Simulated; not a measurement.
# Cubic silicon carbide under uniform compression: the electronic dielectric constant from fixed-polarisability rules

## Problem

The zinc-blende form of silicon carbide is grown as films on silicon and used in optical waveguides and resonators. Strain changes its refractive index and so shifts a resonance. The simplest account of the part due to volume holds the polarisability of each formula unit fixed and lets only the density change.

The table gives the electronic dielectric constant at two volumes, computed by density-functional theory with the PBE functional. The response is that of independent particles, without local fields. Symmetry fixes both atomic positions in this structure, so scaling the cell leaves no internal relaxation to be made.

| quantity | symbol | value | unit | origin |
| --- | --- | --- | --- | --- |
| volume per formula unit, reference cell | $V_1$ | 20.69 | Å³ | from the cell |
| electronic dielectric constant there, mean of the principal values (independent particles, no local fields) | $\varepsilon_1$ | 7.195 | – | computed [1] |
| volume per formula unit, scaled cell | $V_2$ | 19.45 | Å³ | from the cell |
| computed constant at the second volume, used only to infer the change of polarisability | $\varepsilon_2$ | 7.049 | – | computed [1] |
| least direct gap at the first volume | $E_{g,1}$ | 4.55 | eV | computed [1] |
| least direct gap at the second volume | $E_{g,2}$ | 4.61 | eV | computed [1] |

[1] Computed: unnamed code, DFT, PBE, plane-wave PAW, default files, scalar-relativistic, independent-particle optical response without local fields.

(a) Derive the Lorentz-Lorenz and Drude rules from the field that polarises a formula unit, and compare their slopes with that of the empirical Gladstone-Dale rule.

(b) From $\varepsilon_1$ and the two volumes alone, predict the dielectric constant at $V_2$ by each rule.

(c) Use $\varepsilon_2$ to find how the polarisability must change with volume.

(d) Decide whether the least direct gap accounts for that change.

## The field at an atom

In Gaussian units, a formula unit of polarisability $\alpha$ and volume $V$ gives the polarisation

$$P=\frac{\alpha}{V}E_{\text{loc}},\qquad E_{\text{loc}}=E+bP .$$

To find $b$ for point dipoles, cut a sphere around one atom. The polarisation charge on its wall produces at the centre the field

$$\int_0^\pi (P\cos\theta)\cos\theta\;2\pi\sin\theta\,d\theta=\frac{4\pi}{3}P .$$

The dipoles inside the sphere contribute a sum of $(3z^2-r^2)/r^5$. Both sites have tetrahedral symmetry, so $x^2$, $y^2$ and $z^2$ have equal sums over each shell, and the contribution vanishes. Silicon and carbon therefore feel the same field, $b=4\pi/3$, and their polarisabilities add to $\alpha$. If the electrons are instead taken to respond to the average field, $b=0$.

Solving for $P$ gives

$$\varepsilon-1=\frac{4\pi P}{E}=\frac{4\pi\alpha/V}{1-b\alpha/V}.$$

For $b=0$ this is the Drude form, $V(\varepsilon-1)=4\pi\alpha$. For $b=4\pi/3$, adding 3 to both sides gives $\varepsilon+2=3/(1-4\pi\alpha/3V)$, and division yields the Lorentz-Lorenz rule:

$$x\equiv\frac{\varepsilon-1}{\varepsilon+2}=\frac{4\pi\alpha}{3V}.$$

The Gladstone-Dale rule states that $V(n-1)$ is constant, with $n=\sqrt{\varepsilon}$. Differentiating each rule with respect to the density $\rho\propto1/V$ gives

$$\frac{d\varepsilon}{d\ln\rho}=(\varepsilon-1)\times\begin{cases}1&\text{Drude}\\[2pt] 2n/(n+1)&\text{Gladstone-Dale}\\[2pt] (\varepsilon+2)/3&\text{Lorentz-Lorenz}\end{cases}$$

All three factors tend to 1 as $\varepsilon\to1$, so the rules agree for a dilute medium. All are positive: with fixed $\alpha$, compression must raise $\varepsilon$. Here the factors are about 1, 1.5 and 3.

## Prediction at the smaller volume

The ratio of densities is

$$\frac{\rho_2}{\rho_1}=\frac{V_1}{V_2}=\frac{20.69}{19.45}=1.064 .$$

For Lorentz-Lorenz, the factor $x$ scales with density:

$$x_1=\frac{7.195-1}{7.195+2}=0.6737,\qquad x_2=0.6737\times1.064=0.7168,$$

$$\varepsilon_{LL}=\frac{1+2x_2}{1-x_2}=\frac{1+2\times0.7168}{1-0.7168}=8.593 .$$

The Drude form gives

$$\varepsilon_D=1+(7.195-1)\times1.064=7.591 .$$

For Gladstone-Dale, $\sqrt{7.195}=2.682$, so

$$\varepsilon_{GD}=(1+1.682\times1.064)^2=(1+1.790)^2=7.784 .$$

## The polarisability implied by the second volume

Now let $\alpha\propto V^\Lambda$. Then $x\propto V^{\Lambda-1}$: a fixed dipole has $\Lambda=0$, while $\Lambda=1$ leaves $\varepsilon$ unchanged. Inverting the Lorentz-Lorenz rule at each volume gives

$$\alpha_1=\frac{3V_1x_1}{4\pi}=\frac{3\times20.69\ \text{Å}^3\times0.6737}{4\pi}=3.328\ \text{Å}^3,$$

$$\alpha_2=\frac{3V_2}{4\pi}\,\frac{\varepsilon_2-1}{\varepsilon_2+2}=4.643\ \text{Å}^3\times\frac{7.049-1}{7.049+2}=3.104\ \text{Å}^3 .$$

The exponent is

$$\Lambda=\frac{\ln(\alpha_2/\alpha_1)}{\ln(V_2/V_1)}=\frac{\ln 0.9327}{\ln 0.9401}=\frac{-0.06968}{-0.06180}=1.1 .$$

| quantity | estimate | reference | unit | estimate less reference |
| --- | --- | --- | --- | --- |
| Lorentz-Lorenz, against the calculation at the second volume | 8.593 | 7.049 (a) | – | +1.54 (+22 %) |
| Drude form, against the calculation at the second volume | 7.591 | 7.049 (a) | – | +0.54 (+7.7 %) |
| Gladstone-Dale, against the calculation at the second volume | 7.784 | 7.049 (a) | – | +0.735 (+10.4 %) |

(a) Full calculation, as in [1].

## The sign of the change

The percentages in the comparison flatter the rules, because most of each estimate is the starting value $\varepsilon_1$. The rules predict rises of 0.396 (Drude), 0.589 (Gladstone-Dale) and 1.398 (Lorentz-Lorenz), whereas the computed constant falls by 0.146. All three have the wrong sign. The Drude form comes closest only because it predicts the smallest change.

The choice of local field does not cause this failure. The computed response omits local fields, so the Drude form is its natural partner, and that form fails too. The choice does affect the exponent. In the Drude form,

$$\Lambda_D-1=\frac{d\ln(\varepsilon-1)}{d\ln V}.$$

The computed $\varepsilon-1$ falls by about 2.4 % while $\ln V$ falls by about 0.06, which makes $\Lambda_D$ roughly 1.4. In either form $\alpha$ shrinks faster than the volume, and $\alpha$ is an effective quantity whose exponent belongs to the rule used to extract it.

## Which gap sets the polarisability

Penn's picture replaces the spectrum by one average gap $E_P$. If $N$ valence electrons are bound with frequency $E_P/\hbar$, a static field displaces each until the restoring force balances it, so that

$$\alpha=\frac{Ne^2\hbar^2}{mE_P^2},\qquad \varepsilon-1=\frac{4\pi\alpha}{V}\propto\frac{1}{VE_P^2}.$$

Compression raises the density, which by itself raises $\varepsilon$. For $\varepsilon$ to fall, $E_P$ must rise by more than about 3 %, which is the rise of the plasma energy. With $\Lambda_D$ near 1.4, $E_P$ varies roughly as $V^{-0.7}$ and rises by a little over 4 %.

The least direct gap rises only from 4.55 to 4.61 eV, a ratio of 1.013. Had the whole spectrum followed it, $\varepsilon$ would have risen. The least direct gap therefore accounts for only a small part of the change. Within this picture, most of the loss of polarisability must come from stronger widening at higher transition energies, between bonding and antibonding states across the zone. The indirect fundamental gap plays no direct part, since a uniform field connects states of equal wave vector.

PBE gaps are too small, typically by about 1 eV in such a solid. No direct gap here is below 4.55 eV, so a rigid shift of that size would reduce the relative rise of $E_P$ by at most about a fifth, leaving it still above the 3 % rise of the plasma energy. The fall of $\varepsilon$ would be weaker but would keep its sign. The omitted electron-hole attraction acts on $\varepsilon$ itself in the opposite direction to the shift.

For cubic silicon carbide, then, a fixed polarisability should not be used to estimate even the direction of the index change under compression. The assumption suits weakly interacting molecules that keep their own electrons; in this crystal the polarisable charge sits in the bonds that are being shortened.

## A neighbouring quantity

The same volume dependence fixes the isotropic part of the photoelastic response, which describes how the inverse dielectric constant changes under equal strain along all three axes. A fixed polarisability makes it positive, while an exponent above one makes it negative. Its measured sign, at light frequencies well above the lattice vibrations and well below the gap, would test whether bond polarisability in the real crystal, local fields included, also shrinks faster than the volume.

Wall times in the study that this comes from, which may hold more runs than are used here (SCF and optical response, PBE, SiC, 2 atoms, k-mesh 9×9×9, cutoff 420 eV, dense mesh 10×10×10): 2 runs, 1.9 s each, on 4 threads of Intel Xeon Platinum 8488C (Sapphire Rapids), shared host.

[Starting structures of one or more of these runs were taken from the Crystallography Open Database.]
